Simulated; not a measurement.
# Cd (P6_3/mmc): ballistic conductance, part 3 of 3

Is Cd (P6_3/mmc) a good ballistic conductor?

unnamed code; plane-wave DFT, PBE, PAW files; ballistic transport by layer matching (Landauer), zero bias.

So far, lead conductance per cell (G₀): step 3 (current along the normal of (001)) 0.620.

**7. Transmission mesh of span 20 Å**

This rung of the mesh ladder takes 8×8 points.

This step: plane-wave DFT, PBE, PAW files; ballistic transport by layer matching (Landauer), zero bias.

System of this step: Cd. The structure is hexagonal, space group P6_3/mmc (No. 194). The conventional cell has a = 2.979 Å, b = 2.979 Å, c = 5.618 Å, α = 90.00°, β = 90.00°, γ = 120.00°. Nearest to Cd lie 12 Cd at 2.98 to 3.29 Å. built on the (0 0 1) plane.

input.yaml

```yaml
crystal:
  lattice:
    - [2.97887, 0.0, 0.0]
    - [-1.489435, 2.5797770946, 0.0]
    - [0.0, 0.0, 5.61765]
  atoms:
    - { symbol: Cd, position: [0.6666666667, 0.3333333333, 0.25] }
    - { symbol: Cd, position: [0.3333333333, 0.6666666667, 0.75] }
hamiltonian:
  xc: pbe
scf:
  occupations: { method: fermi_dirac, width: 0.1 }
kpoints:
  mp_grid: { grid: [15, 15, 7] }
output:
  transmission: { leads: [[0, 0]], kmesh: [8, 8], e_range: [-0.27, 0.27], de: 0.036 }
```

On the command line:

```sh
dft run input.yaml --threads 4 --pin off --max-ram 14336MiB --backend cpu --events-out ev --progress --plain --runs-dir out
```

Numbers of over 12 decimals in the logs are rounded to 6 here.

Output:

```text
[...]
Crystal: 2 atoms, lattice volume = 43.171 Å³
Basis set: ecut = 420 eV, 835 PW (Γ)
Bands: 24, of which v1, the nominal top of the filled ones, is band 20 counted from 1 (19 counted from 0)
Symmetry: 24 space group operations
[...]
k-points: 108 of 1575
[...]
SCF iter   1: F=—  HF=-16508.897852 eV  |F-HF|=—  |Δ(HF+E_count)|=         —  Δρ=8.38e-4  dr2=3.30e-4  ethr=1.77e-3  ⟨swp⟩=5.5  Hψ=9903  notcnv=0
[...]
SCF iter   6: F=-16508.898379 eV  HF=-16508.898379 eV  |F-HF|=8.77e-10  |Δ(HF+E_count)|=   6.11e-8  Δρ=2.31e-6  dr2=1.57e-9  ethr=9.66e-11  ⟨swp⟩=1.0  Hψ=6951  notcnv=0
SCF 1 converged in 6 iterations: F = -16508.898379 eV  dr2 = 1.57e-9
[...]
transmission: 7 of 70 steps passed
transmission: 14 of 70 steps passed
[...]
transmission: 70 of 70 steps passed
SCF converged after 6 iterations
Free energy (F): -16508.898379 eV
[...]
Internal energy: -16508.883453 eV  (E = F + TS)
E sigma→0 (E₀):  -16508.890916 eV
Entropy (-TS):   -0.014926 eV (-7.463 meV/atom)
Fermi energy:    14.783772 eV
[...]
--- Band table (eV; the first three rows and the last of 108) ---
  k-point 0: bands = [... 16 lower, 5.9750, 6.2268, 6.2268, 11.6668, 11.6838, 25.0361, 28.4396, 29.3941]
  k-point 1: bands = [... 16 lower, 5.9912, 6.2173, 6.2173, 10.1658, 13.3831, 23.8814, 28.4522, 29.4719]
  k-point 2: bands = [... 16 lower, 6.1891, 6.1891, 6.3338, 8.8674, 15.2735, 21.7546, 28.4886, 29.1669]
  k-point 107: bands = [... 16 lower, 6.2009, 6.2009, 15.5834, 15.5834, 16.1982, 16.4554, 16.4554, 16.9480]
--- Transmission ---
  basis      : 61 plane waves across, 7 finite elements along
  points     : 10, standing for a mesh of 8 x 8
[...]
crystal 0  : Cd2, at the sites [0, 0], period 5.6177 Å: whole cells are its period
[...]
filled         : 151.5 meV over the level at which it is neutral
    channels       : 6.718750e-1 a spin
[...]
slowest decay  : 0.0623 /Å at (0.2500, 0.1250)
```

Wall time 3.2 s (4 threads of Arm Neoverse V1, shared host); peak memory 0.36 GiB; 11 s of CPU time.

The run finished with changed settings (output.transmission.kmesh = [8, 8]); it serves as a test.

**8. Transmission mesh of span 40 Å**

This rung of the mesh ladder takes 16×16 points.

input.yaml, as its differences from that of step 7:

```diff
@@ -15,2 +15,6 @@
 output:
-  transmission: { leads: [[0, 0]], kmesh: [8, 8], e_range: [-0.27, 0.27], de: 0.036 }
+  transmission:
+    leads: [[0, 0]]
+    kmesh: [16, 16]
+    e_range: [-0.27, 0.27]
+    de: 0.036
```

Output:

```text
[...]
Crystal: 2 atoms, lattice volume = 43.171 Å³
Basis set: ecut = 420 eV, 835 PW (Γ)
Bands: 24, of which v1, the nominal top of the filled ones, is band 20 counted from 1 (19 counted from 0)
Symmetry: 24 space group operations
[...]
k-points: 108 of 1575
[...]
SCF iter   1: F=—  HF=-16508.897852 eV  |F-HF|=—  |Δ(HF+E_count)|=         —  Δρ=8.38e-4  dr2=3.30e-4  ethr=1.77e-3  ⟨swp⟩=5.5  Hψ=9903  notcnv=0
[...]
SCF iter   6: F=-16508.898379 eV  HF=-16508.898379 eV  |F-HF|=8.77e-10  |Δ(HF+E_count)|=   6.11e-8  Δρ=2.31e-6  dr2=1.57e-9  ethr=9.66e-11  ⟨swp⟩=1.0  Hψ=6951  notcnv=0
SCF 1 converged in 6 iterations: F = -16508.898379 eV  dr2 = 1.57e-9
[...]
transmission: 21 of 210 steps passed
transmission: 42 of 210 steps passed
[...]
transmission: 210 of 210 steps passed
SCF converged after 6 iterations
Free energy (F): -16508.898379 eV
[...]
Internal energy: -16508.883453 eV  (E = F + TS)
E sigma→0 (E₀):  -16508.890916 eV
Entropy (-TS):   -0.014926 eV (-7.463 meV/atom)
Fermi energy:    14.783772 eV
[...]
--- Band table (eV; the first three rows and the last of 108) ---
  k-point 0: bands = [... 16 lower, 5.9750, 6.2268, 6.2268, 11.6668, 11.6838, 25.0361, 28.4396, 29.3941]
  k-point 1: bands = [... 16 lower, 5.9912, 6.2173, 6.2173, 10.1658, 13.3831, 23.8814, 28.4522, 29.4719]
  k-point 2: bands = [... 16 lower, 6.1891, 6.1891, 6.3338, 8.8674, 15.2735, 21.7546, 28.4886, 29.1669]
  k-point 107: bands = [... 16 lower, 6.2009, 6.2009, 15.5834, 15.5834, 16.1982, 16.4554, 16.4554, 16.9480]
--- Transmission ---
  basis      : 61 plane waves across, 7 finite elements along
  points     : 30, standing for a mesh of 16 x 16
[...]
crystal 0  : Cd2, at the sites [0, 0], period 5.6177 Å: whole cells are its period
[...]
filled         : 106.6 meV over the level at which it is neutral
    channels       : 5.429688e-1 a spin
[...]
slowest decay  : 0.0073 /Å at (0.3125, 0.0000)
```

The job ended after 6.4 s (4 threads; peak memory 0.36 GiB; 22 s of CPU time).

The run finished with changed settings (output.transmission.kmesh = [16, 16]); it serves as a test.

**9. Transmission mesh of span 130 Å: output.transmission.kmesh = [52, 52]**

This rung of the mesh ladder takes 52×52 points.

input.yaml, as its differences from that of step 8:

```diff
@@ -17,3 +17,3 @@
     leads: [[0, 0]]
-    kmesh: [16, 16]
+    kmesh: [52, 52]
     e_range: [-0.27, 0.27]
```

Output:

```text
[...]
Crystal: 2 atoms, lattice volume = 43.171 Å³
Basis set: ecut = 420 eV, 835 PW (Γ)
Bands: 24, of which v1, the nominal top of the filled ones, is band 20 counted from 1 (19 counted from 0)
Symmetry: 24 space group operations
[...]
k-points: 108 of 1575
[...]
SCF iter   1: F=—  HF=-16508.897852 eV  |F-HF|=—  |Δ(HF+E_count)|=         —  Δρ=8.38e-4  dr2=3.30e-4  ethr=1.77e-3  ⟨swp⟩=5.5  Hψ=9903  notcnv=0
[...]
SCF iter   6: F=-16508.898379 eV  HF=-16508.898379 eV  |F-HF|=8.77e-10  |Δ(HF+E_count)|=   6.11e-8  Δρ=2.31e-6  dr2=1.57e-9  ethr=9.66e-11  ⟨swp⟩=1.0  Hψ=6951  notcnv=0
SCF 1 converged in 6 iterations: F = -16508.898379 eV  dr2 = 1.57e-9
[...]
transmission: 182 of 1764 steps passed
transmission: 357 of 1764 steps passed
[...]
transmission: 1764 of 1764 steps passed
SCF converged after 6 iterations
Free energy (F): -16508.898379 eV
[...]
Internal energy: -16508.883453 eV  (E = F + TS)
E sigma→0 (E₀):  -16508.890916 eV
Entropy (-TS):   -0.014926 eV (-7.463 meV/atom)
Fermi energy:    14.783772 eV
[...]
--- Band table (eV; the first three rows and the last of 108) ---
  k-point 0: bands = [... 16 lower, 5.9750, 6.2268, 6.2268, 11.6668, 11.6838, 25.0361, 28.4396, 29.3941]
  k-point 1: bands = [... 16 lower, 5.9912, 6.2173, 6.2173, 10.1658, 13.3831, 23.8814, 28.4522, 29.4719]
  k-point 2: bands = [... 16 lower, 6.1891, 6.1891, 6.3338, 8.8674, 15.2735, 21.7546, 28.4886, 29.1669]
  k-point 107: bands = [... 16 lower, 6.2009, 6.2009, 15.5834, 15.5834, 16.1982, 16.4554, 16.4554, 16.9480]
--- Transmission ---
  basis      : 61 plane waves across, 7 finite elements along
  points     : 252, standing for a mesh of 52 x 52
[...]
crystal 0  : Cd2, at the sites [0, 0], period 5.6177 Å: whole cells are its period
[...]
filled         : 43.9 meV over the level at which it is neutral
    channels       : 6.039201e-1 a spin
[...]
slowest decay  : 0.0204 /Å at (0.4808, 0.0192)
```

The job ended after 41 s (4 threads; peak memory 0.36 GiB).

This step gave:

| Item | Value |
| --- | --- |
| free energy | -16508.8984 eV |
| energy at zero smearing | -16508.8909 eV |
| Fermi energy | 14.78 eV |
| cell area | 7.685 Å² |
| ballistic conductance of the lead | 6.15e14 S/m² |
| estimated errors of the lead's conductance | 0, 3.7, 0.1 % (band edges, k-mesh, distance from neutral) |
| lead conductance per cell | 0.6101 G₀ |

Per spin. Table of open channels, zone mean, lead by energy, zero at the Fermi level:

```
energy (eV)  open channels, zone mean, lead
     -0.270                           0.657
     -0.234                           0.657
     -0.198                           0.662
     -0.162                           0.637
     -0.126                           0.628
     -0.090                           0.617
     -0.054                           0.602
     -0.018                           0.611
      0.018                           0.604
      0.054                           0.608
      0.090                           0.648
      0.126                           0.668
      0.162                           0.670
      0.198                           0.670
      0.234                           0.702
      0.270                           0.706
```

Open channels over k1 and k2. At -0.0180 eV from the Fermi level (the log's summary may quote the solved energy on the other side of it).

Ten even steps from '_' (0.00) to '@' (1.90), each cell a mean:
```
________++++============::______________::==++++++++________
________....____________....______________..**++++##________
::--..____________________________::::..____++@@++%%##______
++==..______::==++++++++==--..______--==++++####**######++++
++--______--++++++++++++++++++==--______--++++++++%%%%++++++
++--____..++++++++++++++++++++++++==--____::++++++%%++++++++
++--____::++++++++++++++++++++++++++++==..____==++++____..==
++--____::++++++++++++++++++++++++++++++++::____--++..______
..==..__..++++++++++++++++++++++++++++++++++--____--::______
__....____==++++++++++++++++++++++++++++++++++::____..______
__________..++++++++++++++++++++++++++++++++++++::__________
____________::++++++++++++++++++++++++++++++++++==..________
________::____--++++++++++++++++++++++++++++++++++::____--__
..______==--____--++++++++++++++++++++++++++++++++++____::==
==..____::++--____..==++++++++++++++++++++++++++++++______++
++==--__::++++==..____==++++++++++++++++++++++++++++______++
++++++%%@@**++++++::____::==++++++++++++++++++++++--______++
++++++++##**++++++++==..____..==++++++++++++++++--______..++
==--==##@@**%%@@++----++--________..----------..________--++
________****++%%..________..____________________________..__
________::++++++++..______________::--............--::______
________--++++++++++--..____________::++++++++++++++::______
```
Columns: k1 (b1) from -0.5 to 0.481; rows upwards: k2 (b2) from -0.5 to 0.481.

K parallel (0, 0); listed up to 1.5 Å⁻¹. The Im kz of the slowest decaying states by energy, zero at the Fermi level:

```
energy (eV)  Im kz of the slowest decaying states (Å⁻¹)
     -0.270                                        1.41
     -0.234                                        1.41
     -0.198                                        1.41
     -0.162                                        1.41
     -0.126                                        1.41
     -0.090                                        1.41
     -0.054                                        1.41
     -0.018                                        1.41
      0.018                                        1.41
      0.054                                        1.41
      0.090                                        1.41
      0.126                                        1.41
      0.162                                        1.41
      0.198                                        1.41
      0.234                                        1.41
      0.270                                        1.41
```

**10. Conductance against the mesh**

This step: plane-wave DFT, PBE, PAW files; ballistic transport by layer matching (Landauer), zero bias; conductance against the mesh across the current.

Table of ballistic conductance of the lead by span of the mesh:

```
span of the mesh (Å)  ballistic conductance of the lead (S/m²)
                20.0                                    6.1e14
                40.0                                    5.7e14
                80.0                                    6.3e14
               130.0                                    6.2e14
```

**11. What came out**

```json
{"Sharvin conductance along the normal of (001)": "6.3e14 S/m²", "Sharvin conductance along the normal of (100)": "5.9e14 S/m²", "Sharvin conductance along the normal of (101)": "6.2e14 S/m²", "DOS at the Fermi level per atom": "0.233 states/eV an atom", "r.m.s. Fermi speed": "1.5e6 m/s", "resistivity × relaxation time": "7.8e-22 Ω m s"}
```

Cd (P6_3/mmc) conducts ballistically at 0.59 to 0.63×10¹⁵ S/m², below copper's free-electron value, G0 k_F²/4π = 1.14×10¹⁵ S/m² for k_F = 1.36 Å⁻¹. The mean over these directions is 0.61×10¹⁵ S/m²; for a spherical Fermi surface 3/(4 G/A) would give ρλ = 12×10⁻¹⁶ Ω m², and narrow wires want a small ρλ. The best direction conducts 6.1 % more than the worst; with an error estimate of up to 7.8 % on each value, that isn't resolved. This Fermi surface has several sheets, so the spherical formula is a guide alone. With the measured resistivity, 6.8 µΩ cm at 273 K (CRC Handbook of Chemistry and Physics, 84th ed., 2003, Electrical Resistivity of Pure Metals), ρτ gives a relaxation time of 11 fs and a mean free path near 17 nm. A ballistic conductance counts channels; it says nothing of how often electrons scatter.

[Logs are printed without paths, hosts, clocks, repeated set-up lines and the standing remarks that a program may print on its own settings, such as how far it seeks lower states.]

[Hosts, paths, dates, database ids (printed as entryN), source tags and the programs' standing remarks are cut or masked in the printed files.]
